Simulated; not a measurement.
# LiF (Fm-3m): Te_F, q = +1, part 2 of 2

Wanted: the geometry of Te_F at charge +1 in LiF (Fm-3m), and the states that it brings. We take a cell of 54 host atoms with 1 F taken out and 1 Te put in.

Plane-wave PAW DFT, PBEsol; relaxation and single points of a defect supercell at fixed charge in a uniform background.

So far: Starting point; Relaxing the atoms, PBEsol.

## (2) Relaxing the atoms, PBEsol (continued)

Level of this step: plane-wave PAW DFT, PBEsol; relaxation of all atoms of a defect supercell at fixed charge in a uniform background; PAW set soft_1.

Step by step:

```
step  energy less that of the first step (eV)  largest force component (eV/Å)
   1                                   0.0000                          7.2406
   2                                  -4.9499                          3.2994
   3                                  -6.5178                          1.3628
   4                                  -6.8854                          0.1929
   5                                  -6.8123                          0.2143
   6                                  -6.9126                          0.0473
   7                                  -6.9135                          0.0932
   8                                  -6.9237                          0.0337
   9                                  -6.9383                          0.1085
  10                                  -6.9859                          0.2914
  11                                  -7.1424                          0.3139
  12                                  -7.2201                          0.2380
  13                                  -7.2085                          0.2737
  14                                  -7.2881                          0.0602
  15                                  -7.3031                          0.0360
  16                                  -7.3091                          0.0961
  17                                  -7.3158                          0.0818
  18                                  -7.3217                          0.0103
  19                                  -7.3217                          0.0103
```

Relaxation steps 5, 13 were tried and not accepted.

The atoms that moved most (Å, from the sites as typed, ahead of the random displacement, the mean shift of all atoms taken out):

```
atom      dx      dy      dz  length
 F16  -0.358   0.360  -0.001   0.508
 F40   0.359  -0.356  -0.001   0.506
Li47   0.269   0.366   0.210   0.500
Li35   0.365   0.266   0.206   0.496
Li45  -0.366  -0.268  -0.195   0.494
Li33  -0.266  -0.365  -0.195   0.492
Li29   0.148   0.147  -0.377   0.431
Li51  -0.137  -0.137   0.369   0.417
```

The largest force component ends at 0.0103 eV/Å, within the tolerance of 0.02 eV/Å. The energy fell by 7.32 eV, counted from the randomly displaced start.

Neighbours of Te28 at the end:

```
atom  distance (Å)
 F40         2.326
 F16         2.327
Li29         2.383
Li51         2.387
Li45         2.391
Li33         2.392
Li47         2.392
Li35         2.393
```

## (3) Single point on the relaxed structure

The relaxed structure is kept and the sampling changed to a 2×2×2 shifted mesh. This run also reports how far each state near the gap is spread.

The sampling is now a 2×2×2 shifted mesh.

File qp1.point/input.yaml:

```yaml
crystal:
  checkpoint: "../qp1.relax_smeared.run"
  host: checkpoint
total_charge: 1
basis:
  ecutwfc: 420
  xc_grid: 2
hamiltonian:
  xc: pbesol
  pseudopotentials: { kind: paw, paw: { folder: soft_1 }, xc_functional: pbe }
kpoints:
  mp_grid: { grid: [2, 2, 2], shift: [0.5, 0.5, 0.5] }
scf:
  occupations: { method: fermi_dirac, width: 0.01 }
  max_iter: 100
output:
  forces: true
  eigenvalues: true
  charged_corrections:
    epsilon: 2.09
    static_epsilon: 9.46
    defect_position: [0.5, 0.5, 0.5]
  eigenstates: { localisation: true }
  populations: true
  band_densities: [{ bands: [v1, v1] }, { bands: [c1, c1] }]
  write_density: true
  write_potential: true
  volumetric_format: npy
checkpoint:
  read: "../qp1.relax_smeared.run"
  write: "../qp1.point.run"
  compress: false
  write_wavefunctions: false
  write_every: 100000
```

Launch:

```sh
$ dft run input.yaml --threads 4 --pin off --max-ram 7536MiB --backend cpu --events-out ev --progress --plain --runs-dir out
```

Numbers of over 12 decimals in the logs are rounded to 6 here.

Output:

```text
[...]
crystal.checkpoint: the structure is that of <dir>, a `relax` run, at its step 19: its result, under pbesol at a charge of 1 e; 54 atoms read, 0 with a starting moment; crystal.structure_sha256 for this input is
[...]
Crystal: 54 atoms, lattice volume = 434.138 Å³
Basis set: ecut = 420 eV, 8441 PW (Γ), exchange–correlation on 120×120×120 points (8 copies of the dense FFT grid, shifted against one another)
Bands: 193, of which v1, the nominal top of the filled ones, is band 139 counted from 1 (138 counted from 0)
Symmetry: 1 space group operations
[...]
k-points: 4 of 8 (time reversal used)
[...]
SCF iter   6: F=-33275.154683 eV  HF=-33275.154683 eV  |F-HF|=6.29e-9  |Δ(HF+E_count)|=   5.06e-9  Δρ=1.93e-6  dr2=1.07e-8  ethr=3.02e-11  ⟨swp⟩=21.0  Hψ=6906  notcnv=0
SCF 1 converged in 6 iterations: F = -33275.154683 eV  dr2 = 1.07e-8
[...]
SCF converged after 6 iterations
Free energy (F): -33275.154683 eV
[...]
Internal energy: -33275.154683 eV  (E = F + TS)
E sigma→0 (E₀):  -33275.154683 eV
Fermi energy:    6.144961 eV
[...]
--- Forces (eV/Å), atoms counted from 1 ---
  atom   1  Li    -0.00029461    -0.00044524     0.00037853
  atom   2  F      0.00321105     0.00240852    -0.00718339
  [... 13 atoms left out ...]
  atom  16  F     -0.01202667     0.01091587     0.00043466
  [... 11 atoms left out ...]
  atom  28  Te     0.00138150     0.00119646     0.00154001
  atom  29  Li    -0.00411248    -0.00242744    -0.00381995
  [... 3 atoms left out ...]
  atom  33  Li     0.00941024     0.01217205     0.01003620
  [... 1 atom left out ...]
  atom  35  Li    -0.01229770    -0.00938656    -0.00964496
  [... 4 atoms left out ...]
  atom  40  F      0.01120458    -0.01379545     0.00041180
  [... 3 atoms left out ...]
  atom  44  F      0.00391912    -0.01817381    -0.01003485
  atom  45  Li     0.01287205     0.01070798     0.00850303
  [... 1 atom left out ...]
  atom  47  Li    -0.01122846    -0.01356984    -0.01088709
  [... 3 atoms left out ...]
  atom  51  Li     0.00259295     0.00246120     0.00237065
  [... 3 atoms left out ...]
  max |Σ_I F_I| component: 2.53e-6 eV/Å
--- Charged-cell corrections in eV (Makov–Payne, q = +1.000 e, ε = 2.090 of the electrons, 9.460 with the ions) ---
[...]
E_corr1          = +1.314032  (monopole, q²α_M/2εL)
  F Makov-Payne    = n/a  (the rows are of the electrons' constant alone; dft place-levels tells what screens the charge)
[...]
--- Band table (eV) ---
[...]
[... further k-points left out ...]
--- Löwdin populations: 54 sites ---
  site symbol       q [e]
     0     Li      2.2164
     1      F      7.7131
  [... 13 atoms left out ...]
    15      F      7.6020
  [... 11 atoms left out ...]
    27     Te     15.9832
    28     Li      2.2517
  [... 3 atoms left out ...]
    32     Li      2.2378
  [... 1 atom left out ...]
    34     Li      2.2377
  [... 4 atoms left out ...]
    39      F      7.6016
  [... 3 atoms left out ...]
    43      F      7.7151
    44     Li      2.2379
  [... 1 atom left out ...]
    46     Li      2.2378
  [... 3 atoms left out ...]
    50     Li      2.2515
  [... 3 atoms left out ...]
  spilling = 0.005815 (of n_electrons = 278.000000)
--- Band densities, each state counted as filled ---
  window                                       electrons  max residual (eV)  cut levels
  bands: [v1, v1]                               2.000000             2.0e-9           0
  bands: [c1, c1]                               2.000000             2.9e-4           0
```

Wall time 28 s (4 threads of Arm Neoverse V1, shared host); peak memory 1.8 GiB.

Under PBEsol at a 2×2×2 shifted mesh the largest force component on this structure is 0.02 eV/Å.

States next to the filling edge at the first k-point, on the run's own zero (eigenstates.tsv). The participation number counts the atoms that a state is spread over, of 54; bands count from 0.

```
spin  band  energy (eV)  occupation  participation  largest share on  share
both   133        1.660        2.00           16.3                F8   0.08
both   134        1.674        2.00           24.0               F24   0.06
both   135        1.723        2.00            9.8               F24   0.15
both   136        1.754        2.00            8.7               F22   0.17
both   137        5.156        2.00            4.1              Te28   0.47
both   138        5.504        2.00            3.8              Te28   0.49
both   139        6.948        0.00            4.1              Te28   0.45
both   140       10.889        0.00           20.1               Li3   0.11
both   141       11.765        0.00           45.2               Li3   0.05
both   142       12.165        0.00           39.3              Te28   0.05
both   143       12.357        0.00           46.2              Li11   0.03
```

Under PBEsol at the first k-point of a 2×2×2 shifted mesh, the highest filled state is spread over 4 of 54 atoms, and the lowest empty one, 1.44 eV above it, is spread over 4 of 54 atoms.

Valence electrons by atom (Löwdin), nearest atoms first, with the excess over far atoms of the same element, which can also hold differences between inequivalent host sites (the log counts sites from 0):

```
atom  distance from the centre (Å)  electrons  excess
Te28                          0.01     15.983       -
 F40                          2.32      7.602  -0.115
 F16                          2.33      7.602  -0.114
Li51                          2.38      2.252   0.037
Li47                          2.39      2.238   0.023
Li29                          2.39      2.252   0.037
Li35                          2.39      2.238   0.023
Li45                          2.39      2.238   0.023
```

Smooth density of the highest filled band in the ac plane at fractional y = 0.500, through the centre, with atoms of F and Te within 0.45 Å of it.

Ten even steps from '_' (0.00 Å⁻³) to '@' (0.21 Å⁻³), each cell a mean:
```
________________________________________________
____....________________________________________
____::--________________________________________
______::++..____________________________________
________**--____________________________________
________________________________________________
________________....____________________________
____________..::----::__________________________
____________..--**##==..________________________
____________..==%%@@++..________________________
________..____--##@@##**..__::..______......____
____..--**..__..==**++@@@@++++==..____++==--____
____..::--::____..--::::##@@##%%==..__..--..____
__________________....____==%%@@**::____________
__________________________--##%%**::____________
__________________________..==++==::____________
____________________________..::....____________
________________________________________________
______________________________________--..______
______________________________________**++______
______________________________________..::--____
__________________________________________::..__
________________________________________________
________________________________________________
```
Columns run along a (8.5 Å), rows up along c (8.5 Å). Atoms in or near the plane, at fractional coordinates: F at (0.16, 0.17), F at (0.15, 0.49), F at (0.15, 0.85), F at (0.50, 0.15), Te at (0.50, 0.50), F at (0.50, 0.85), F at (0.84, 0.15), F at (0.84, 0.50), F at (0.83, 0.83).

Smooth density of the lowest empty band in the ac plane at fractional y = 0.500, through the centre, with atoms of F and Te within 0.45 Å of it.

Ten steps, logarithmic in the rise over the least value, from '0' (-0.01 Å⁻³) to '9' (0.19 Å⁻³), each cell a mean:
```
344333333333333333333333
344433333333333333333333
345543333333333333333333
334575333333333333333333
333576333333333333333333
333344344433333333333333
333333455543333333333333
333334566654344333333333
333334578875444433333333
333334578873156543333333
344454578888667654454443
345675467889988864466544
344565456777988875456444
334434345664068886434433
333333334554368876543333
333333333444457776543333
333333333333345655433333
333333333333334444333333
333333333333333443465333
333333333333333333477433
333333333333333333345543
333333333333333333334544
333333333333333333333444
333333333333333333333333
```
Columns run along a (8.5 Å), rows up along c (8.5 Å). Atoms in or near the plane, at fractional coordinates: F at (0.16, 0.17), F at (0.15, 0.49), F at (0.15, 0.85), F at (0.50, 0.15), Te at (0.50, 0.50), F at (0.50, 0.85), F at (0.84, 0.15), F at (0.84, 0.50), F at (0.83, 0.83).

Valence density in the ac plane at fractional y = 0.500, through the centre, with atoms of F and Te within 0.45 Å of it. It is the smooth field of the valence electrons, not physical close to the nuclei.

Ten steps, logarithmic in the rise over the least value, from '0' (0 e/Å³) to '9' (15 e/Å³), each cell a mean:
```
122210000123210001211000
135641000256530002453100
147874100268862003577410
036996300158984102589731
014786310025775201378851
001344310012443200135642
000112110111122100012321
000000011222110000000110
011100012333211001221000
134420012356532002454200
146763112478863112578620
137985212379984211489851
025897311258985311268852
002566310135775310125642
000133210013443210001221
000001100011222210000000
012110000111111111110000
124431000233210001333100
136774101356520002466410
026997310368862001589741
014787410158974101379852
001466410026774100146752
000123210002443100013432
000000000001111000000111
```
Columns run along a (8.5 Å), rows up along c (8.5 Å). Atoms in or near the plane, at fractional coordinates: F at (0.16, 0.17), F at (0.15, 0.49), F at (0.15, 0.85), F at (0.50, 0.15), Te at (0.50, 0.50), F at (0.50, 0.85), F at (0.84, 0.15), F at (0.84, 0.50), F at (0.83, 0.83).

From the caveats of place-levels on the PBEsol run of this state at a 2×2×2 shifted mesh, each cut to its opening words:

- charge +1: it parts from the run at its places by a charge that spreads by about 1.4 Å along one vector (1.2 Å or more is wide), by its potential at epsilon 2.09, taken [...]
- charge +1: its alignment with the host at atomic sites is doubtful: the cell is too small to show whether the defect's potential has decayed: take a larger one

## (4) Results

```
charge                                                                 : +1
total moment                                                           : none, the run has no spin polarisation
energy over the lowest state of this charge, uncorrected               : 0.06 eV
energy gained in the first finished relaxation of this state as set up : 7.32 eV, from the randomly displaced start
largest displacement from the ideal sites                              : 0.51 Å
neighbours of Te28                                                     : F 2.33, F 2.33, Li 2.38, Li 2.39, Li 2.39, Li 2.39, Li 2.39, Li 2.39 Å
correction by place-levels, image charge and alignment (PBEsol)        : 1.05 eV
move of Te28 off its site                                              : 0.01 Å
highest filled state at the first k-point                              : spread over 4 of 54 atoms
lowest empty state at the first k-point                                : 1.44 eV above it, spread over 4 of 54 atoms
```

At charge +1 the cell relaxes by 7.32 eV from its start (a figure that depends in part on that start) in its first finished relaxation; after the last one (PBEsol) atoms stand up to 0.51 Å from the ideal sites; at the first k-point the highest filled state is spread over 4 of 54 atoms and the lowest empty one lies 1.44 eV above it. place-levels (PBEsol) holds charge +1 at 2 μB (lowest) and 0 μB (0.01 eV over the lowest), and puts (+1/0) at 3.53 eV above the valence top, with a gap of 9.06 eV. Another run of this charge, with another spin or start, lies 0.06 eV lower under PBEsol at a 2×2×2 shifted mesh, a margin that sampling or further relaxation can turn. The energy fell by 7.322 eV from the randomly displaced start; against the sites as typed, F16 ends farthest off, by 0.51 Å, once the mean shift is taken out. Fixed occupations did not converge here, and a width of 0.01 eV did. Limits: the images are only 8.5 Å apart; PBEsol makes the gap too small and tends to spread out bound carriers; spin–orbit coupling, which can matter with heavy atoms, is left out.

[Logs are printed without paths, hosts, clocks, repeated set-up lines and the standing remarks that a program may print on its own settings, such as how far it seeks lower states.]

[Hosts, paths, dates, database ids (printed as entryN), source tags and the programs' standing remarks are cut or masked in the printed files.]

[A defect's name tells the site on which it was built; relaxed atoms can leave that site.]

[For some hosts the program warned that the k-mesh of the response run may be too coarse for force constants and the static dielectric constant; such warnings are not shown here.]
